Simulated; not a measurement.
Records of electronic-structure calculations.

```
BI3 (P6_3/m) as a reference phase
1.0
     7.20587    0.00000    0.00000
    -3.60294    6.24047    0.00000
     0.00000    0.00000    7.55769
B I
2 6
Direct
  0.33333 0.66667 0.25000
  0.66667 0.33333 0.75000
  0.05076 0.36151 0.25000
  0.68925 0.05076 0.75000
  0.36151 0.31075 0.75000
  0.63849 0.68925 0.25000
  0.31075 0.94924 0.25000
  0.94924 0.63849 0.75000
# method: plane-wave PAW DFT, r2SCAN; relaxation of a reference phase for chemical potentials; PAW set soft_1
# program: unnamed code
# settings: cutoff 500 eV, 5×5×4 k-mesh, smearing width 0.01 eV, PAW set soft 1
# cost: 1 run, 37 s in all on 4 threads of Arm Neoverse V1, shared host (the runs of this entry)
# formation energy from B (alpha-rhombohedral (B12)) and I (solid I2 (Cmce)): -0.104 eV/atom
# volume per atom, start and end: 42.91 and 42.48 Å³
# cell vectors at the end, lengths: 7.206, 7.206, 7.558 Å
```

[Logs are printed without paths, hosts, clocks, repeated set-up lines and the standing remarks that a program may print on its own settings, such as how far it seeks lower states.]

[Hosts, paths, dates, database ids (printed as entryN), source tags and the programs' standing remarks are cut or masked in the printed files.]
